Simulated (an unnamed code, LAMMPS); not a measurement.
**Glassy 71SiO2-29K2O (mol %) (144 atoms) in motion**

How do the atoms of glassy 71SiO2-29K2O (mol %) (144 atoms) move, and what local order do they keep?

Main program and level: unnamed code; Kohn-Sham DFT, PBE, PAW (set soft_2), plane waves.

**1. The structure**

The cell holds 144 atoms: 34 Si, 28 K and 82 O. Its edges and angles: a = 13.214 Å, b = 13.214 Å, c = 13.214 Å, α = 90.0°, β = 90.0°, γ = 90.0°. 144 atoms (34 Si, 28 K, 82 O) placed at random at 2.41 g/cm³, melted at 4000 K for 10 ps at fixed volume with the Morse and Coulomb pair potential with partial charges (Pedone, Malavasi, Menziani, Cormack and Segre, J. Phys. Chem. B 110, 11780 (2006)). Quenched from 4000 K to 300 K at 10 K/ps and fixed volume, held 10 ps at zero pressure.

Before any run, some limits are plain. The quench rate of 10 K/ps is orders of magnitude faster than experiment, which tends to freeze in extra defects. The network of bonds at the start is that of the classical potential that made the cell. Only the Γ point is sampled, in a cell whose shortest periodic width is 13 Å.

**2. The classical run that made the cell**

A classical potential supplies the starting structure, since it reaches far longer times than DFT.

This step: classical MD, Morse and Coulomb pair potential with partial charges (Pedone, Malavasi, Menziani, Cormack and Segre, J. Phys. Chem. B 110, 11780 (2006)) (LAMMPS 22 Jul 2025 - Update 4).

Contents of in.lmp:

```
# melt-quench of Si34K28O82
units metal
atom_style charge
boundary p p p
region box block 0 13.2291 0 13.2291 0 13.2291
create_box 3 box
mass 1 28.0850   # Si
mass 2 39.0983   # K
mass 3 15.9990   # O
create_atoms 1 random 34 575841 NULL overlap 1.5 maxtry 2000
create_atoms 2 random 28 575848 NULL overlap 1.5 maxtry 2000
create_atoms 3 random 82 575855 NULL overlap 1.5 maxtry 2000
pair_style hybrid/overlay pedone 5.5 coul/long 8.0
pair_coeff * * coul/long
pair_coeff 1 3 pedone 0.340554 2.006700 2.100000 1   # Si-O
pair_coeff 2 3 pedone 0.011612 2.062605 3.305308 5   # K-O
pair_coeff 3 3 pedone 0.042395 1.379316 3.618701 22   # O-O
set type 1 charge 2.4
set type 2 charge 0.6
set type 3 charge -1.2
kspace_style pppm 1.0e-4
neigh_modify delay 0 every 1 check yes
thermo_style custom step time temp pe press density
thermo_modify norm yes
timestep 0.002
thermo 100
min_style cg
minimize 1e-4 1e-4 200 2000
reset_timestep 0
velocity all create 4000 575842 mom yes dist gaussian
fix lim all nve/limit 0.05
fix lan all langevin 4000 4000 0.2 575843 zero yes
thermo 500
run 1000 post no
# [... 7 lines left out ...]
fix md all nvt temp 4000 300 0.2
run 185000 post no
unfix md
thermo 1666
fix md all npt temp 300 300 0.2 iso 0 0 2
run 5000 post no
unfix md
write_dump all custom glass.dump id type xs ys zs modify sort id
```

Launch:

```console
$ lmp -in in.lmp -log none -nocite
```

Numbers of over 12 decimals in the logs are rounded to 6 here.

The program printed:

```text
LAMMPS (22 Jul 2025 - Update 4)
Created orthogonal box = (0 0 0) to (13.2291 13.2291 13.2291)
Created 34 atoms
Created 28 atoms
Created 82 atoms
PPPM initialization ...
  G vector (1/distance) = 0.38510783
  grid = 15 15 15
  estimated relative force accuracy = 4.2318966e-05
   Step          Time           Temp          PotEng         Press         Density
         0   0              0              1.2111238      748356.84      2.4110104
       100   0.2            0             -13.374129     -21693.911      2.4110104
       110   0.22           0             -13.396585     -19170.987      2.4110104
Minimization stats:
  Stopping criterion = energy tolerance
  Energy initial, next-to-last, final =
      1.21112383498178  -13.3953604268637  -13.3965852858458
  Force two-norm initial, final = 431.27237 2.4377979
  Iterations, force evaluations = 110 132
   Step          Time           Temp          PotEng         Press         Density
         0   0              4000          -13.396585      14939.574      2.4110104
       500   1              2167.9454     -13.213928      27733.954      2.4110104
      1000   2              1918.5756     -13.184461      18187.93       2.4110104
   Step          Time           Temp          PotEng         Press         Density
      1000   2              1918.5756     -13.184461      18187.93       2.4110104
      1666   3.332          4059.1251     -12.836646      37125.932      2.4110104
      2499   4.998          4087.6115     -12.918199      40771          2.4110104
      3332   6.664          3747.5213     -12.987787      50030.332      2.4110104
      4165   8.33           3896.2483     -12.844142      46682.6        2.4110104
      4998   9.996          4054.7093     -12.895088      50853.035      2.4110104
[... 2 lines left out ...]
   Step          Time           Temp          PotEng         Press         Density
[... 12 lines left out ...]
   Step          Time           Temp          PotEng         Press         Density
[... 1 line left out ...]
    191590   383.18         273.56386     -13.52873       1565.9959      2.4264563
    193256   386.512        310.60176     -13.535513      5399.0551      2.4818607
    194922   389.844        297.47458     -13.532808      2081.2563      2.4368167
    196000   392            281.26156     -13.533975     -1663.5519      2.4190278
```

**3. Dynamics at 600 K**

Without a thermostat the total energy must stay constant, which tests forces and time step. The time step is 1.0 fs.

Contents of input.yaml:

```yaml
crystal:
  lattice:
    - [13.21447, 0.0, 0.0]
    - [0.0, 13.21447, 0.0]
    - [0.0, 0.0, 13.21447]
  atoms:
    - { symbol: Si, position: [0.19844, 0.56097, 0.2561] }
    - { symbol: Si, position: [0.33409, 0.35673, 0.28761] }
    - { symbol: Si, position: [0.42752, 0.44324, 0.68206] }
    - { symbol: Si, position: [0.90658, 0.77042, 0.03514] }
    - { symbol: Si, position: [0.72996, 0.69758, 0.80441] }
    - { symbol: Si, position: [0.36761, 0.04262, 0.09533] }
    - { symbol: Si, position: [0.49557, 0.08015, 0.66527] }
    - { symbol: Si, position: [0.54504, 0.29115, 0.18546] }
    - { symbol: Si, position: [0.26786, 0.59647, 0.67103] }
    - { symbol: Si, position: [0.43656, 0.00877, 0.3234] }
    - { symbol: Si, position: [0.30292, 0.34537, 0.52321] }
    - { symbol: Si, position: [0.94945, 0.80667, 0.81764] }
    - { symbol: Si, position: [0.4666, 0.76582, 0.35405] }
    - { symbol: Si, position: [0.67112, 0.49715, 0.15132] }
    - { symbol: Si, position: [0.14468, 0.23411, 0.29366] }
    - { symbol: Si, position: [0.5444, 0.7931, 0.924] }
    - { symbol: Si, position: [0.55519, 0.69963, 0.14123] }
    - { symbol: Si, position: [0.50134, 0.26264, 0.82273] }
    - { symbol: Si, position: [0.22324, 0.0408, 0.41396] }
    - { symbol: Si, position: [0.64935, 0.13031, 0.3285] }
    - { symbol: Si, position: [0.02916, 0.60702, 0.70927] }
    - { symbol: Si, position: [0.25644, 0.67739, 0.45787] }
    - { symbol: Si, position: [0.59577, 0.00564, 0.00991] }
    - { symbol: Si, position: [0.96512, 0.4048, 0.85028] }
    - { symbol: Si, position: [0.83894, 0.98406, 0.29317] }
    - { symbol: Si, position: [0.3293, 0.73174, 0.84436] }
    - { symbol: Si, position: [0.72624, 0.86596, 0.13349] }
    - { symbol: Si, position: [0.64808, 0.20182, 0.5518] }
    - { symbol: Si, position: [0.82344, 0.55092, 0.96624] }
    - { symbol: Si, position: [0.96273, 0.14064, 0.14718] }
    - { symbol: Si, position: [0.07681, 0.36784, 0.48855] }
    - { symbol: Si, position: [0.92553, 0.56307, 0.49746] }
    [... 106 atom lines left out ...]
    - { symbol: O, position: [0.28976, 0.96385, 0.0773] }
    - { symbol: O, position: [0.8256, 0.78217, 0.81128] }
    - { symbol: O, position: [0.79558, 0.89477, 0.22774] }
    - { symbol: O, position: [0.28557, 0.23925, 0.57866] }
    - { symbol: O, position: [0.80781, 0.83842, 0.04405] }
    - { symbol: O, position: [0.47658, 0.02752, 0.03947] }
kpoints:
  mp_grid: { grid: [1, 1, 1] }
hamiltonian:
  xc: pbe
scf:
  occupations: { method: fixed }
output:
  forces: true
md:
  timestep: 1.0
  n_steps: 67
  ensemble: nve
  temperature: 600
  initial_velocities: maxwell_boltzmann
  seed: 7437
```

Launch:

```console
$ dft run input.yaml --threads 4 --pin off --max-ram 8192MiB --backend cpu --events-out ev --progress --plain --runs-dir out
```

The program printed:

```text
Warning: md: disabling space-group detection — thermal motion breaks the input geometry's symmetry, so no spatial operation reduces the k-mesh or symmetrises the density; time reversal is kept, so that k and −k are solved as one point where they differ and the mesh holds both, and exact exchange and, on two spinor components, a DFT+U term hold to it where the run has them: [...]
Engine: dft, aarch64-unknown-linux-gnu
Pseudopotentials: kind: paw
Pseudopotential: Si, paw, valence charge 4, recommended cutoff 420 eV (normal), Si.paw
Pseudopotential: K, paw, valence charge 9, recommended cutoff 420 eV (normal), K.paw
Pseudopotential: O, paw, valence charge 6, recommended cutoff 420 eV (normal), O.paw
[... 5 lines on functional and potentials left out ...]
Crystal: 144 atoms, lattice volume = 2307.540 Å³
Basis set: ecut = 420 eV, 45025 PW (Γ), exchange–correlation on 180×180×180 points (8 copies of the dense FFT grid, shifted against one another)
Bands: 584, of which v1, the nominal top of the filled ones, is band 440 counted from 1 (439 counted from 0)
Symmetry: 1 space group operations
k-points: 1
[... 7 lines on functional and potentials left out ...]
Initial density: superposition of atomic densities (neutral atoms: chi_scale 0, normalization atom), corrected by the library's trained network
Initial wavefunctions: pseudopotential atomic-orbital guess
Functional: x = pbe(κ = 0.804, μ = 0.219515), c = pbe(β = 0.066725)
SCF iter   1: F=—  HF=-111345.918813 eV  |F-HF|=—  |Δ(HF+E_count)|=         —  Δρ=1.75e-3  dr2=1.35e-1  ethr=1.77e-3  ⟨swp⟩=5.0  Hψ=1960  notcnv=0  defer=141
preconditioner: auto → Resta (q_TF=auto, 2.323 Å⁻¹)  ε∞=2.9  [insulator: Δε(μ)=2.745 eV  Ē_g=16.028 eV  n_scr=460 (ndim 8)  ℏωp=22.2 eV  f_vac=0.154  ε∞_Penn≈2.9]
SCF iter   2: F=—  HF=-111345.912503 eV  |F-HF|=—  |Δ(HF+E_count)|=   6.31e-3  Δρ=9.47e-4  dr2=3.67e-2  ethr=1.54e-5  ⟨swp⟩=3.0  Hψ=938  notcnv=0  defer=142
SCF iter   3: F=—  HF=-111345.913600 eV  |F-HF|=—  |Δ(HF+E_count)|=   1.10e-3  Δρ=6.04e-4  dr2=1.08e-2  ethr=4.17e-6  ⟨swp⟩=3.0  Hψ=798  notcnv=0  defer=137
automatic band count: iteration 3 solves 579 bands in place of 584: the levels show a gap, and the empty bands left out lie too high to hold charge; the band table lists the bands solved (type scf.n_extra_bands for more)
SCF iter   4: F=—  HF=-111345.911921 eV  |F-HF|=—  |Δ(HF+E_count)|=   1.68e-3  Δρ=1.71e-4  dr2=9.45e-4  ethr=1.22e-6  ⟨swp⟩=2.0  Hψ=803  notcnv=0  defer=137
SCF iter   5: F=—  HF=-111345.911989 eV  |F-HF|=—  |Δ(HF+E_count)|=   6.72e-5  Δρ=1.22e-4  dr2=2.88e-4  ethr=1.07e-7  ⟨swp⟩=3.0  Hψ=814  notcnv=0  defer=137
SCF iter   6: F=—  HF=-111345.911981 eV  |F-HF|=—  |Δ(HF+E_count)|=   8.02e-6  Δρ=2.85e-5  dr2=2.09e-5  ethr=3.27e-8  ⟨swp⟩=2.0  Hψ=851  notcnv=0  defer=136
SCF iter   7: F=—  HF=-111345.912187 eV  |F-HF|=—  |Δ(HF+E_count)|=   2.06e-4  Δρ=1.27e-5  dr2=3.49e-6  ethr=2.37e-9  ⟨swp⟩=2.0  Hψ=1018  notcnv=0  defer=136
SCF iter   8: F=—  HF=-111345.912188 eV  |F-HF|=—  |Δ(HF+E_count)|=   1.94e-6  Δρ=8.11e-6  dr2=1.27e-6  ethr=3.97e-10  ⟨swp⟩=2.0  Hψ=851  notcnv=0  defer=136
SCF iter   9: F=-111345.912189 eV  HF=-111345.912189 eV  |F-HF|=2.70e-8  |Δ(HF+E_count)|=   1.23e-7  Δρ=1.83e-6  dr2=7.36e-8  ethr=1.14e-11  ⟨swp⟩=3.0  Hψ=1892  notcnv=0
SCF 1 converged in 9 iterations: F = -111345.912189 eV  dr2 = 7.36e-8
  greatest PAW one-centre occupation: 0.988 electrons in one spin orbital (limit 2), on the K atom at site 41 (counted from 0), in its partial waves of l = 0
md step     0: t =     0.00 fs  T =   600.0 K  F+E_penalty+E_count = -111345.91218864 eV  E_kin = 11.090508 eV  conserved = -111334.82168073 eV  (9 SCF iters)
[... from here on, the SCF cycles and remarks between the steps are left out ...]
md step     1: t =     1.00 fs  T =   605.3 K  F+E_penalty+E_count = -111346.01195850 eV  E_kin = 11.189254 eV  conserved = -111334.82270410 eV  (9 SCF iters)
md step     2: t =     2.00 fs  T =   615.7 K  F+E_penalty+E_count = -111346.20620018 eV  E_kin = 11.381359 eV  conserved = -111334.82484155 eV  (9 SCF iters)
md step     3: t =     3.00 fs  T =   629.3 K  F+E_penalty+E_count = -111346.45980078 eV  E_kin = 11.632294 eV  conserved = -111334.82750650 eV  (9 SCF iters)
md step     4: t =     4.00 fs  T =   643.7 K  F+E_penalty+E_count = -111346.72876914 eV  E_kin = 11.898831 eV  conserved = -111334.82993814 eV  (9 SCF iters)
md step     5: t =     5.00 fs  T =   656.8 K  F+E_penalty+E_count = -111346.97180778 eV  E_kin = 12.140271 eV  conserved = -111334.83153688 eV  (5 SCF iters)
md step     6: t =     6.00 fs  T =   666.9 K  F+E_penalty+E_count = -111347.15959481 eV  E_kin = 12.327522 eV  conserved = -111334.83207290 eV  (4 SCF iters)
md step     7: t =     7.00 fs  T =   673.4 K  F+E_penalty+E_count = -111347.27864752 eV  E_kin = 12.446967 eV  conserved = -111334.83168083 eV  (4 SCF iters)
md step     8: t =     8.00 fs  T =   676.2 K  F+E_penalty+E_count = -111347.32968111 eV  E_kin = 12.498971 eV  conserved = -111334.83070973 eV  (3 SCF iters)
md step     9: t =     9.00 fs  T =   675.9 K  F+E_penalty+E_count = -111347.32268242 eV  E_kin = 12.493155 eV  conserved = -111334.82952780 eV  (3 SCF iters)
md step    10: t =    10.00 fs  T =   673.2 K  F+E_penalty+E_count = -111347.27144260 eV  E_kin = 12.443049 eV  conserved = -111334.82839378 eV  (9 SCF iters)
md step    11: t =    11.00 fs  T =   668.8 K  F+E_penalty+E_count = -111347.18947822 eV  E_kin = 12.362044 eV  conserved = -111334.82743454 eV  (4 SCF iters)
md step    12: t =    12.00 fs  T =   663.3 K  F+E_penalty+E_count = -111347.08797381 eV  E_kin = 12.261302 eV  conserved = -111334.82667214 eV  (4 SCF iters)
md step    13: t =    13.00 fs  T =   657.3 K  F+E_penalty+E_count = -111346.97535560 eV  E_kin = 12.149285 eV  conserved = -111334.82607044 eV  (4 SCF iters)
md step    14: t =    14.00 fs  T =   650.9 K  F+E_penalty+E_count = -111346.85773696 eV  E_kin = 12.032151 eV  conserved = -111334.82558610 eV  (4 SCF iters)
md step    15: t =    15.00 fs  T =   644.6 K  F+E_penalty+E_count = -111346.73957124 eV  E_kin = 11.914382 eV  conserved = -111334.82518930 eV  (4 SCF iters)
md step    16: t =    16.00 fs  T =   638.3 K  F+E_penalty+E_count = -111346.62416735 eV  E_kin = 11.799307 eV  conserved = -111334.82486022 eV  (3 SCF iters)
md step    17: t =    17.00 fs  T =   632.4 K  F+E_penalty+E_count = -111346.51396106 eV  E_kin = 11.689363 eV  conserved = -111334.82459850 eV  (3 SCF iters)
md step    18: t =    18.00 fs  T =   626.8 K  F+E_penalty+E_count = -111346.41051782 eV  E_kin = 11.586089 eV  conserved = -111334.82442894 eV  (4 SCF iters)
md step    19: t =    19.00 fs  T =   621.6 K  F+E_penalty+E_count = -111346.31425244 eV  E_kin = 11.489863 eV  conserved = -111334.82438944 eV  (4 SCF iters)
md step    20: t =    20.00 fs  T =   616.7 K  F+E_penalty+E_count = -111346.22391974 eV  E_kin = 11.399405 eV  conserved = -111334.82451498 eV  (9 SCF iters)
md step    21: t =    21.00 fs  T =   611.9 K  F+E_penalty+E_count = -111346.13609171 eV  E_kin = 11.311272 eV  conserved = -111334.82481986 eV  (4 SCF iters)
md step    22: t =    22.00 fs  T =   607.0 K  F+E_penalty+E_count = -111346.04500335 eV  E_kin = 11.219736 eV  conserved = -111334.82526696 eV  (4 SCF iters)
md step    23: t =    23.00 fs  T =   601.5 K  F+E_penalty+E_count = -111345.94314395 eV  E_kin = 11.117384 eV  conserved = -111334.82576008 eV  (4 SCF iters)
[...]
md step    60: t =    60.00 fs  T =   655.8 K  F+E_penalty+E_count = -111346.95262329 eV  E_kin = 12.122762 eV  conserved = -111334.82986171 eV  (9 SCF iters)
md step    61: t =    61.00 fs  T =   645.8 K  F+E_penalty+E_count = -111346.76523465 eV  E_kin = 11.936833 eV  conserved = -111334.82840167 eV  (4 SCF iters)
md step    62: t =    62.00 fs  T =   635.2 K  F+E_penalty+E_count = -111346.56805291 eV  E_kin = 11.741720 eV  conserved = -111334.82633301 eV  (4 SCF iters)
md step    63: t =    63.00 fs  T =   626.0 K  F+E_penalty+E_count = -111346.39505397 eV  E_kin = 11.570652 eV  conserved = -111334.82440209 eV  (4 SCF iters)
md step    64: t =    64.00 fs  T =   619.7 K  F+E_penalty+E_count = -111346.27765488 eV  E_kin = 11.454263 eV  conserved = -111334.82339188 eV  (4 SCF iters)
md step    65: t =    65.00 fs  T =   617.2 K  F+E_penalty+E_count = -111346.23291340 eV  E_kin = 11.409144 eV  conserved = -111334.82376935 eV  (4 SCF iters)
md step    66: t =    66.00 fs  T =   618.4 K  F+E_penalty+E_count = -111346.25653052 eV  E_kin = 11.431112 eV  conserved = -111334.82541888 eV  (4 SCF iters)
md step    67: t =    67.00 fs  T =   622.0 K  F+E_penalty+E_count = -111346.32457040 eV  E_kin = 11.496926 eV  conserved = -111334.82764419 eV  (9 SCF iters)
SCF converged after 9 iterations
Free energy (F): -111346.324570 eV
Harris-Foulkes:  -111346.324570 eV  (|F-HF|=1.43e-8)
Internal energy: -111346.324570 eV  (E = F + TS)
E sigma→0 (E₀):  -111346.324570 eV
Fermi energy:    4.147318 eV
--- Per-component energies (eV) ---
  E_band       = -5130.878042
  E_kinetic    = 23305.626647
  E_local      = -59317.900228  (includes V_loc(G=0)·N_el)
  E_nonlocal   = 5123.906099
  E_hartree    = 21859.489970
  E_xc         = -11813.652887
  E_vxc        = -14062.041972  (∫ρ·V_xc dr)
  E_paw        = -52356.497385  (= ΣΔE_a)
  E_vpaw       = -3899.657809  (= ΣTr[D̂ρ^β])
  E_aug_tail   = 0.207787  (compensation charges beyond the density's cutoff)
  E_ewald      = -38147.504573
  E_smearing   = -0.000000  (= −TS)
  E_closure    = -0.000000  (closes the sum)
  Σ components = -111346.324570   (vs F -111346.324570, Δ=0.00e0)
--- Forces (eV/Å), atoms counted from 1 ---
  atom   1  Si     0.29831102     0.77270485     1.03771620
  atom   2  Si    -2.59838044    -0.80734491     0.12665931
  atom   3  Si    -2.25619963     0.13298084    -1.51520069
  atom   4  Si     1.96762307     3.24039478    -2.08520690
  atom   5  Si    -3.88062158    -2.52427565     1.24148363
  atom   6  Si     1.48891357     1.96710733    -0.17804031
  atom   7  Si     1.00506793     2.62962792    -3.35113334
  atom   8  Si     0.13032726     2.49649806     0.42629058
  atom   9  Si     1.78318196    -0.17980363     0.20706441
  atom  10  Si    -0.97094193    -0.27881309     2.55307087
  atom  11  Si     2.08439480     4.42839522     0.18349273
  atom  12  Si    -0.37329526    -4.55286766     2.34424409
  atom  13  Si     2.32253959    -0.71721451    -1.88972899
  atom  14  Si    -1.22194286     0.65099202     0.31237235
[...]
atom 143  O     -0.92595335    -0.14172953    -0.77003151
  atom 144  O      1.26137855     0.11826071     0.58118899
  max |Σ_I F_I| component: 6.73e-5 eV/Å
--- MD trajectory: 67 steps, t = 0.0 → 67.0 fs ---
  final state: T = 622.0 K   F+E_penalty+E_count = -111346.32457040 eV   E_kin = 11.496926 eV
  conserved energy: peak-to-peak 1.085e-2 eV (7.537e-5 eV/atom) over 67.0 fs
```

Run time: 29 min. Hardware: 4 threads of Arm Neoverse V2, shared host; peak memory 3.4 GiB.

The program notes that it switched symmetry off.

The trajectory, sampled:

```csv
time (fs),T (K),potential (meV/atom),conserved (meV/atom)
0.0,600,0.0,0.00
4.0,644,-5.7,-0.06
9.0,676,-9.8,-0.05
13.0,657,-7.4,-0.03
18.0,627,-3.5,-0.02
22.0,607,-0.9,-0.02
27.0,567,4.2,-0.03
31.0,527,9.3,0.00
36.0,532,8.7,0.00
40.0,580,2.6,-0.02
45.0,657,-7.3,-0.03
49.0,698,-12.6,-0.06
54.0,683,-10.7,-0.02
58.0,670,-9.0,-0.05
63.0,626,-3.4,-0.02
67.0,622,-2.9,-0.04
```

Mean square displacement from the first frame to the last: Si 0.029 Å², K 0.13 Å², O 0.059 Å².

The mean square displacement by time lag:

```csv
time lag (fs),K (Å²),O (Å²),Si (Å²)
1.0,3.8e-5,9.4e-5,6.2e-5
2.0,1.5e-4,3.7e-4,2.5e-4
3.0,3.4e-4,8.4e-4,5.5e-4
5.0,9.4e-4,0.00228,0.00150
6.0,0.00135,0.00325,0.00212
7.0,0.00184,0.00435,0.00284
9.0,0.00304,0.00693,0.00448
10.0,0.00375,0.00837,0.00539
12.0,0.00539,0.0115,0.00731
13.0,0.00632,0.0131,0.00830
14.0,0.00732,0.0147,0.00929
16.0,0.00953,0.0180,0.0112
17.0,0.0107,0.0197,0.0122
18.0,0.0120,0.0213,0.0130
20.0,0.0148,0.0244,0.0147
21.0,0.0163,0.0259,0.0154
23.0,0.0194,0.0287,0.0167
24.0,0.0211,0.0301,0.0172
25.0,0.0228,0.0314,0.0177
27.0,0.0264,0.0338,0.0184
28.0,0.0284,0.0350,0.0186
29.0,0.0303,0.0361,0.0188
31.0,0.0344,0.0383,0.0190
32.0,0.0365,0.0393,0.0190
34.0,0.0409,0.0414,0.0190
```

Over the second half of 67 fs the temperature averages 634 K with swings of 54 K r.m.s. The conserved energy stays within 0.075 meV/atom, peak to peak. From first frame to last K has the largest mean square displacement, 0.13 Å² at the end; the farthest move is 0.65 Å. The count of bonds goes from 261 in the first frame to 260 in the last, by one set of cutoffs: 15 pairs passed out of them and 14 came within. The run spans 0.07 ps, too short for its means to be equilibrium values.

[end of part 1 of 2]

[Logs are printed without paths, hosts, clocks, repeated set-up lines and the standing remarks that a program may print on its own settings, such as how far it seeks lower states.]

[Hosts, paths, dates, database ids (printed as entryN), source tags and the programs' standing remarks are cut or masked in the printed files.]
